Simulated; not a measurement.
# Calculated records

```xyz
5
Lattice="-1.947 1.947 5.067 1.947 -1.947 5.067 1.947 1.947 -5.067" Properties=species:S:1:pos:R:3 pbc="T T T" subject="Collinear magnetic orders of EuCo2Si2" method="PBEsol with U = 6 eV on Eu f; plane-wave spin-polarised DFT, collinear, default PAW files, self-consistent single point (and 1 further level or step)" program="unnamed code" settings_of_one_run="cutoff 420 eV, 12×12×12 k-mesh, Fermi-Dirac occupations, smearing width 0.15 eV, start orbitals atoms, PAW set soft 2" cost="6 runs, 54 min in all on 4 threads of Arm Neoverse V2, shared host (the runs of this entry)" notes="The run is spin-polarised, with a total moment of 7.07 μB a cell. The program’s warnings: filled band counts differ across k points. Functional: PBEsol with U = 6 eV on Eu f. The cell is a computed entry of a database, at its computed volume; whether it is the phase that this substance takes at low temperature was not checked, so the results belong to this structure alone. The 4f shell is half filled, so it carries no orbital moment to first order." lowest_state_found="ferromagnetic (initial ferri ++−)" largest_site_moment_in_that_state="6.83 μB" net_moment_a_cell_in_that_state="7.07 μB"
Eu    0.000    0.000    0.000
Co    0.000    1.947    2.533
Co    1.947    0.000    2.533
Si    0.000    0.000    3.674
Si    0.000    0.000    6.460
```

[Logs and program files are shortened in this print: banners, set-up blocks, solver, clock and traceback lines can be left out without a mark of their own.]

[Logs are printed without paths, hosts, clocks, repeated set-up lines and the standing remarks that a program may print on its own settings, such as how far it seeks lower states.]

[Hosts, paths, dates, database ids (printed as entryN), source tags and the programs' standing remarks are cut or masked in the printed files.]

[Where a cell is said to come from a database of computed structures, the database is the Materials Project.]
